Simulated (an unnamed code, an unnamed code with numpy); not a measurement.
# Th3N4: photoexcited carriers and the lattice, part 2 of 2

What does a dense electron–hole plasma do to the lattice of Th3N4?

unnamed code; DFT PBEsol, scalar-relativistic, plane waves, PAW.

So far: Starting point; Run at the given cell.

**3. Self-consistent run, excited electrons 0 e/cell**

A single point: the atoms stay put, and the electrons are solved self-consistently.

input.yaml

```yaml
crystal:
  lattice:
    - [1.9374998731, 1.1186160733, 9.13]
    - [-1.9374998731, 1.1186160733, 9.13]
    - [0.0, -2.2372321466, 9.13]
  atoms:
    - { symbol: Th, position: [1.0, 0.0, 0.0] }
    - { symbol: Th, position: [0.2217405447, 0.2217405447, 0.2217405447] }
    - { symbol: Th, position: [0.7782594553, 0.7782594553, 0.7782594553] }
    - { symbol: "N", position: [0.3768617915, 0.3768617915, 0.3768617915] }
    - { symbol: "N", position: [0.6231382085, 0.6231382085, 0.6231382085] }
    - { symbol: "N", position: [0.1327483166, 0.1327483166, 0.1327483166] }
    - { symbol: "N", position: [0.8672516834, 0.8672516834, 0.8672516834] }
kpoints:
  mp_grid: { grid: [9, 9, 9] }
hamiltonian:
  xc: pbesol
scf:
  occupations: { method: fermi_dirac, width: 0.026 }
  n_extra_bands: 13
output:
  forces: true
  stress: true
  eigenvalues: true
  populations: true
```

On the command line:

```
dft run input.yaml --threads 4 --pin off --max-ram 9216MiB --backend cpu --events-out ev --progress --plain --runs-dir out
```

Numbers of over 12 decimals in the logs are rounded to 6 here.

Log:

```text
[...]
Crystal: 7 atoms, lattice volume = 118.726 Å³
Basis set: ecut = 420 eV, 2335 PW (Γ), FFT grids on a1−a3, a2−a3, a3, exchange–correlation on 54×54×128 points (8 copies of the dense FFT grid, shifted against one another)
Bands: 41, of which v1, the nominal top of the filled ones, is band 28 counted from 1 (27 counted from 0)
Symmetry: 12 space group operations
[...]
k-points: 85 of 729
[...]
SCF iter   1: F=—  HF=-40694.060222 eV  |F-HF|=—  |Δ(HF+E_count)|=         —  Δρ=1.26e-2  dr2=2.06e-1  ethr=1.77e-3  ⟨swp⟩=5.2  Hψ=14579  notcnv=0  defer=123
[...]
SCF iter   7: F=-40694.022833 eV  HF=-40694.022833 eV  |F-HF|=1.22e-8  |Δ(HF+E_count)|=   1.12e-7  Δρ=7.46e-6  dr2=7.49e-8  ethr=1.79e-10  ⟨swp⟩=13.2  Hψ=18792  notcnv=0
SCF 1 converged in 7 iterations: F = -40694.022833 eV  dr2 = 7.49e-8
[...]
SCF converged after 7 iterations
Free energy (F): -40694.022833 eV
[...]
Internal energy: -40694.022833 eV  (E = F + TS)
E sigma→0 (E₀):  -40694.022833 eV
Fermi energy:    14.378041 eV
[...]
--- Forces (eV/Å), atoms counted from 1 ---
  atom   1  Th     0.00000000     0.00000000     0.00000000
  atom   2  Th     0.00000000    -0.00000000    -0.00021381
  atom   3  Th     0.00000000     0.00000000     0.00021381
  atom   4  N     -0.00000000     0.00000000     0.00007509
  atom   5  N     -0.00000000    -0.00000000    -0.00007509
  atom   6  N      0.00000000     0.00000000    -0.00003083
  atom   7  N      0.00000000    -0.00000000     0.00003083
  max |Σ_I F_I| component: 9.25e-18 eV/Å
--- Stress (GPa, compression-positive) ---
       -4.065484       0.000000       0.000000
        0.000000      -4.065484       0.000000
        0.000000       0.000000      -3.864726
  P = ⅓ Tr σ = -3.9986 GPa (-39.986 kbar)
--- Band table (eV; the first three rows and the last of 85) ---
  k-point 0: bands = [... 24 lower, 11.2933, 12.5853, 12.5853, 13.0723, 15.4019, 15.7731, 16.0375, 16.0375, ... 9 higher]
  k-point 1: bands = [... 24 lower, 11.8943, 12.2827, 12.5906, 12.9620, 15.4988, 15.5911, 16.1734, 16.3716, ... 9 higher]
  k-point 2: bands = [... 24 lower, 12.0960, 12.3084, 12.6590, 12.8461, 15.2726, 15.8201, 16.4754, 16.4871, ... 9 higher]
  k-point 84: bands = [... 24 lower, 11.8530, 12.3579, 12.6157, 12.9512, 15.6285, 15.9633, 16.2460, 16.2818, ... 9 higher]
--- Löwdin populations: 7 sites ---
  site symbol       q [e]
     0     Th     11.2606
     1     Th     11.2563
     2     Th     11.2563
     3      N      5.6096
     4      N      5.6096
     5      N      5.4376
     6      N      5.4376
  spilling = 0.002366 (of n_electrons = 56.000000)
```

Wall time 7.4 s (4 threads of Arm Neoverse V2, shared host); peak memory 0.65 GiB; 29 s of CPU time.

At this level the gap is 1.41 eV on the k-mesh of the self-consistent run, which can miss the band edges.

**4. Phonons, excited electrons 0 e/cell**

The force constants come from forces on displaced atoms.

Changes to input.yaml since step 3:

```diff
@@ -21,5 +21,5 @@
 output:
-  forces: true
-  stress: true
   eigenvalues: true
-  populations: true
+phonons:
+  method: fd
+  supercell: [1, 1, 1]
```

Log:

```text
[...]
Crystal: 7 atoms, lattice volume = 118.726 Å³
Basis set: ecut = 420 eV, 2335 PW (Γ), exchange–correlation on 128×128×128 points (8 copies of the dense FFT grid, shifted against one another)
Bands: 41, of which v1, the nominal top of the filled ones, is band 28 counted from 1 (27 counted from 0)
Symmetry: 12 space group operations
k-points: 85 of 729
[...]
SCF iter   1: F=—  HF=-40694.060283 eV  |F-HF|=—  |Δ(HF+E_count)|=         —  Δρ=1.26e-2  dr2=2.06e-1  ethr=1.77e-3  ⟨swp⟩=5.3  Hψ=14542  notcnv=0  defer=129
[...]
SCF iter  10: F=-40694.022833 eV  HF=-40694.022833 eV  |F-HF|=1.46e-11  |Δ(HF+E_count)|=  1.02e-10  Δρ=8.62e-8  dr2=8.99e-12  ethr=1.00e-12  ⟨swp⟩=14.3  Hψ=17224  notcnv=0
SCF 1 converged in 10 iterations: F = -40694.022833 eV  dr2 = 8.99e-12
[...]
Symmetry: 2 space group operations
k-points: 205 of 729 (time reversal used)
[...]
SCF iter   8: F=-40694.022813 eV  HF=-40694.022813 eV  |F-HF|=0.00e0  |Δ(HF+E_count)|=    0.00e0  Δρ=5.54e-8  dr2=4.16e-12  ethr=1.00e-12  ⟨swp⟩=6.0  Hψ=35583  notcnv=0
SCF 2 converged in 8 iterations: F = -40694.022813 eV  dr2 = 4.16e-12
[...]
SCF iter   9: F=-40694.022799 eV  HF=-40694.022799 eV  |F-HF|=0.00e0  |Δ(HF+E_count)|=  2.18e-11  Δρ=4.65e-8  dr2=3.08e-12  ethr=1.00e-12  ⟨swp⟩=6.0  Hψ=33552  notcnv=0
SCF 3 converged in 9 iterations: F = -40694.022799 eV  dr2 = 3.08e-12
[...]
SCF iter   5: F=-40694.022799 eV  HF=-40694.022799 eV  |F-HF|=7.28e-12  |Δ(HF+E_count)|=  7.28e-12  Δρ=3.43e-8  dr2=1.13e-12  ethr=1.00e-12  ⟨swp⟩=6.0  Hψ=32256  notcnv=0
SCF 4 converged in 5 iterations: F = -40694.022799 eV  dr2 = 1.13e-12
[...]
SCF iter   9: F=-40694.022794 eV  HF=-40694.022794 eV  |F-HF|=7.28e-12  |Δ(HF+E_count)|=  2.18e-11  Δρ=4.27e-8  dr2=1.90e-12  ethr=1.00e-12  ⟨swp⟩=5.0  Hψ=35684  notcnv=0
SCF 5 converged in 9 iterations: F = -40694.022794 eV  dr2 = 1.90e-12
[...]
SCF iter   5: F=-40694.022794 eV  HF=-40694.022794 eV  |F-HF|=7.28e-12  |Δ(HF+E_count)|=  7.28e-12  Δρ=4.32e-8  dr2=1.39e-12  ethr=1.00e-12  ⟨swp⟩=5.0  Hψ=34584  notcnv=0
SCF 6 converged in 5 iterations: F = -40694.022794 eV  dr2 = 1.39e-12
[...]
SCF iter   9: F=-40694.022819 eV  HF=-40694.022819 eV  |F-HF|=7.28e-12  |Δ(HF+E_count)|=    0.00e0  Δρ=3.29e-8  dr2=1.56e-12  ethr=1.00e-12  ⟨swp⟩=6.0  Hψ=30339  notcnv=0
SCF 7 converged in 9 iterations: F = -40694.022819 eV  dr2 = 1.56e-12
[...]
SCF iter   5: F=-40694.022819 eV  HF=-40694.022819 eV  |F-HF|=7.28e-12  |Δ(HF+E_count)|=  2.91e-11  Δρ=2.70e-8  dr2=6.81e-13  ethr=1.00e-12  ⟨swp⟩=5.0  Hψ=33524  notcnv=0
SCF 8 converged in 5 iterations: F = -40694.022819 eV  dr2 = 6.81e-13
SCF converged after 10 iterations
Free energy (F): -40694.022833 eV
[...]
Internal energy: -40694.022833 eV  (E = F + TS)
E sigma→0 (E₀):  -40694.022833 eV
Fermi energy:    14.378068 eV
[...]
--- Forces (eV/Å), atoms counted from 1 ---
  atom   1  Th     0.00000000     0.00000000     0.00000000
  atom   2  Th     0.00000000    -0.00000000    -0.00016763
  atom   3  Th     0.00000000     0.00000000     0.00016763
  atom   4  N      0.00000000     0.00000000     0.00009903
  atom   5  N      0.00000000    -0.00000000    -0.00009903
  atom   6  N      0.00000000     0.00000000    -0.00003251
  atom   7  N      0.00000000    -0.00000000     0.00003251
  max |Σ_I F_I| component: 4.63e-18 eV/Å
--- Band table (eV; the first three rows and the last of 85) ---
  k-point 0: bands = [... 24 lower, 11.2933, 12.5853, 12.5853, 13.0724, 15.4019, 15.7731, 16.0375, 16.0375, ... 9 higher]
  k-point 1: bands = [... 24 lower, 11.8944, 12.2827, 12.5907, 12.9621, 15.4988, 15.5911, 16.1735, 16.3716, ... 9 higher]
  k-point 2: bands = [... 24 lower, 12.0960, 12.3084, 12.6590, 12.8461, 15.2726, 15.8201, 16.4754, 16.4871, ... 9 higher]
  k-point 84: bands = [... 24 lower, 11.8530, 12.3579, 12.6157, 12.9512, 15.6285, 15.9633, 16.2460, 16.2818, ... 9 higher]
--- Phonons: 7 displaced members + reference (amplitude 0.0025 Å, Σ member SCF iterations 50) ---
  symmetry images taken by strict's conditions (phonons.symmetry_images: auto; settled by no image being taken that strict refuses)
  ASR residual: 6.773e-4 → 0.000e0 eV/Å²; symmetrization residual: 1.814e-4 eV/Å²
  largest component of a force at the reference: 1.7e-4 eV/Å
  ASR residual per site (eV/Å²): 6.77e-4 2.52e-4 2.52e-4 1.96e-4 1.96e-4 1.25e-4 1.25e-4
  Γ frequencies (cm⁻¹): 0.00 0.00 0.00 59.30 59.30 92.61 92.61 109.82 150.36 182.43 184.24 184.24 277.69 277.69 436.14 436.14 450.75 466.16 485.99 485.99 523.19
  density of states and harmonic sums: on the 19×19×19 q-mesh, interpolated from the force constants of a 1×1×1 supercell (no non-analytic term)
  largest difference from the sums on the solved wave vectors: F 4.90e-1 eV, S 7.46e-4 and C_V 2.55e-4 eV/K
  zero-point energy: 0.326981 eV/cell   skipped modes (ω ≤ 0): 42, of them read as no rigid motion or as one in doubt: 39 (3.587e-2 modes/cell left out, lowest -55.94 cm⁻¹)   left out of the sums: 1.73e-3 of the cell's modes: C_V's classical limit lies that fraction below 3 k_B per atom; for a crystal, a wire or a layer, F and S can be off by more, and a phonons.interpolated_qmesh denser along its periods is the remedy for the sampling
```

Wall time 2.2 min (4 threads); peak memory 1.2 GiB; 8.8 min of CPU time.

Numbers from this step:

| Item | Value |
| --- | --- |
| point group | -3m |

**5. Self-consistent run, excited carriers**

Changes to input.yaml since step 4:

```diff
@@ -18,8 +18,8 @@
 scf:
-  occupations: { method: fermi_dirac, width: 0.026 }
+  occupations: { method: fermi_dirac, width: 0.026, conduction_electrons: 0.07 }
   n_extra_bands: 13
 output:
+  forces: true
+  stress: true
   eigenvalues: true
-phonons:
-  method: fd
-  supercell: [1, 1, 1]
+  populations: true
```

Log:

```text
[...]
Crystal: 7 atoms, lattice volume = 118.726 Å³
Basis set: ecut = 420 eV, 2335 PW (Γ), FFT grids on a1−a3, a2−a3, a3, exchange–correlation on 54×54×128 points (8 copies of the dense FFT grid, shifted against one another)
Bands: 42, of which v1, the nominal top of the filled ones, is band 28 counted from 1 (27 counted from 0)
Symmetry: 12 space group operations
[...]
k-point 84: bands = [... 24 lower, 11.8525, 12.3698, 12.6380, 12.9474, 15.6230, 15.9649, 16.2615, 16.2836, ... 10 higher]
--- Löwdin populations: 7 sites ---
  site symbol       q [e]
     0     Th     11.2693
     1     Th     11.2595
     2     Th     11.2595
     3      N      5.6078
     4      N      5.6078
     5      N      5.4318
     6      N      5.4318
  spilling = 0.002368 (of n_electrons = 56.000000)
[key lines of the parts left out:]
SCF converged after 10 iterations
Free energy (F): -40693.919136 eV
Fermi energy:    14.317726 (holes 13.488770, electrons 15.146682) eV
P = ⅓ Tr σ = -4.1116 GPa (-41.116 kbar)
```

Wall time 8.3 s (4 threads); peak memory 0.63 GiB; 32 s of CPU time.

The largest force, 0.20 eV/Å, shows that the atoms would still move at this level, mesh and basis.

**6. Phonons, excited electrons 0.07 e/cell**

Changes to input.yaml since step 5:

```diff
@@ -21,5 +21,5 @@
 output:
-  forces: true
-  stress: true
   eigenvalues: true
-  populations: true
+phonons:
+  method: fd
+  supercell: [1, 1, 1]
```

Log:

```text
[...]
Crystal: 7 atoms, lattice volume = 118.726 Å³
Basis set: ecut = 420 eV, 2335 PW (Γ), exchange–correlation on 128×128×128 points (8 copies of the dense FFT grid, shifted against one another)
Bands: 42, of which v1, the nominal top of the filled ones, is band 28 counted from 1 (27 counted from 0)
Symmetry: 12 space group operations
k-points: 85 of 729
[...]
k-point 2: bands = [... 24 lower, 12.1138, 12.2853, 12.6764, 12.8559, 15.2877, 15.8175, 16.4790, 16.5028, ... 10 higher]
  k-point 84: bands = [... 24 lower, 11.8525, 12.3698, 12.6380, 12.9474, 15.6230, 15.9649, 16.2615, 16.2836, ... 10 higher]
[...]
ASR residual: 1.028e-3 → 0.000e0 eV/Å²; symmetrization residual: 3.835e-4 eV/Å²
  largest component of a force at the reference: 2.0e-1 eV/Å
  ASR residual per site (eV/Å²): 1.03e-3 1.80e-4 1.80e-4 2.55e-4 2.55e-4 2.39e-4 2.39e-4
[...]
[key lines of the parts left out:]
SCF converged after 14 iterations
Free energy (F): -40693.919136 eV
Fermi energy:    14.317702 (holes 13.488731, electrons 15.146674) eV
```

Elapsed: 2.4 min, on 4 threads; peak memory 1.2 GiB.

**7. Self-consistent run, excited carriers**

Changes to input.yaml since step 6:

```diff
@@ -18,8 +18,8 @@
 scf:
-  occupations: { method: fermi_dirac, width: 0.026, conduction_electrons: 0.07 }
+  occupations: { method: fermi_dirac, width: 0.026, conduction_electrons: 0.28 }
   n_extra_bands: 13
 output:
+  forces: true
+  stress: true
   eigenvalues: true
-phonons:
-  method: fd
-  supercell: [1, 1, 1]
+  populations: true
```

Log:

```text
[...]
Crystal: 7 atoms, lattice volume = 118.726 Å³
Basis set: ecut = 420 eV, 2335 PW (Γ), FFT grids on a1−a3, a2−a3, a3, exchange–correlation on 54×54×128 points (8 copies of the dense FFT grid, shifted against one another)
Bands: 42, of which v1, the nominal top of the filled ones, is band 28 counted from 1 (27 counted from 0)
Symmetry: 12 space group operations
[...]
k-point 84: bands = [... 24 lower, 11.8380, 12.3825, 12.6692, 12.9309, 15.6044, 15.9761, 16.2891, 16.2936, ... 10 higher]
--- Löwdin populations: 7 sites ---
  site symbol       q [e]
     0     Th     11.2928
     1     Th     11.2717
     2     Th     11.2717
     3      N      5.5987
     4      N      5.5987
     5      N      5.4168
     6      N      5.4168
  spilling = 0.002370 (of n_electrons = 56.000000)
[key lines of the parts left out:]
SCF converged after 10 iterations
Free energy (F): -40693.528319 eV
Fermi energy:    14.280953 (holes 13.270192, electrons 15.291715) eV
P = ⅓ Tr σ = -4.3656 GPa (-43.656 kbar)
```

Run time: 8.8 s. Hardware: 4 threads; peak memory 0.63 GiB.

**8. Phonons, excited electrons 0.28 e/cell**

Changes to input.yaml since step 7:

```diff
@@ -21,5 +21,5 @@
 output:
-  forces: true
-  stress: true
   eigenvalues: true
-  populations: true
+phonons:
+  method: fd
+  supercell: [1, 1, 1]
```

Log:

```text
[...]
Crystal: 7 atoms, lattice volume = 118.726 Å³
Basis set: ecut = 420 eV, 2335 PW (Γ), exchange–correlation on 128×128×128 points (8 copies of the dense FFT grid, shifted against one another)
Bands: 42, of which v1, the nominal top of the filled ones, is band 28 counted from 1 (27 counted from 0)
Symmetry: 12 space group operations
k-points: 85 of 729
[...]
largest component of a force at the reference: 6.9e-1 eV/Å
  ASR residual per site (eV/Å²): 1.15e-3 4.79e-4 4.79e-4 1.33e-4 1.33e-4 1.63e-4 1.63e-4
[...]
zero-point energy: 0.314779 eV/cell   skipped modes (ω ≤ 0): 3   left out of the sums: 2.08e-5 of the cell's modes: C_V's classical limit lies that fraction below 3 k_B per atom; for a crystal, a wire or a layer, F and S can be off by more, and a phonons.interpolated_qmesh denser along its periods is the remedy for the sampling
[key lines of the parts left out:]
SCF converged after 14 iterations
Free energy (F): -40693.528319 eV
Fermi energy:    14.280945 (holes 13.270182, electrons 15.291707) eV
```

Elapsed: 2.5 min, on 4 threads; peak memory 1.2 GiB.

**9. The series**

This step: DFT PBEsol, scalar-relativistic, plane waves, PAW (unnamed code with numpy post-processing).

At the cell of the ground state; adiabatic phonons, no LO-TO term. Series, by row:

| x electrons a cell held in the conduction bands (e/cell) | carriers (cm^-3) | pressure change (GPa) | gap between the band sets (eV) | Fermi level - valence top (eV) | largest force component (eV/Å) | highest Γ mode (cm⁻¹) | lowest optical Γ mode (cm⁻¹) | lowest mode off Γ (cm⁻¹) |
| --- | --- | --- | --- | --- | --- | --- | --- | --- |
| 0 | 0 | 0 | 1.408 | - | 2.00e-4 | 523.2 | 59.3 | - |
| 0.07 | 5.90e20 | -0.113 | 1.471 | - | 0.1996 | 497.2 | 59.2 | - |
| 0.28 | 2.36e21 | -0.367 | 1.608 | - | 0.6885 | 468.4 | 58.7 | - |

The frequency by x electrons a cell held in the conduction bands:

| x electrons a cell held in the conduction bands (e/cell) | highest Γ mode (cm⁻¹) | lowest optical Γ mode (cm⁻¹) |
| --- | --- | --- |
| 0.000 | 523 | 59.3 |
| 0.070 | 497 | 59.2 |
| 0.280 | 468 | 58.7 |

**10. Summary of results**

| Property | Result |
| --- | --- |
| x electrons a cell held in the conduction bands (e/cell), first and last | 0 and 0.28 |
| carriers (cm^-3), first and last | 0 and 2.36e21 |
| pressure change (GPa), first and last | 0 and -0.367 |
| gap between the band sets (eV), first and last | 1.408 and 1.608 |
| largest force component (eV/Å), first and last | 2.00e-4 and 0.6885 |
| highest Γ mode (cm⁻¹), first and last | 523.2 and 468.4 |
| lowest optical Γ mode (cm⁻¹), first and last | 59.3 and 58.7 |

In words: With 0.28 excited electrons a cell the highest zone-centre frequency falls by 10.5 %. The highest zone-centre frequency goes from 523 to 468 cm⁻¹ at the last point. At the last point the carriers lower the mean pressure on the clamped cell by 0.4 GPa. Frequencies are ranked by size, not followed by pattern, so where modes cross a single mode can soften far more than these figures show. In the members of the series only the zone centre was solved for the phonons. The ions stay at their ground-state places. The gap column is the Kohn–Sham value and leaves out the change in screened exchange among the carriers. Electrons and holes keep separate Fermi levels, as after a light pulse and before recombination. Spin–orbit coupling is left out, which can shift and split bands of the heavier elements.

[Launcher and loader lines and one remark on files are left out of these logs.]

[Logs are printed without paths, hosts, clocks, repeated set-up lines and the standing remarks that a program may print on its own settings, such as how far it seeks lower states.]

[Hosts, paths, dates, database ids (printed as entryN), source tags and the programs' standing remarks are cut or masked in the printed files.]
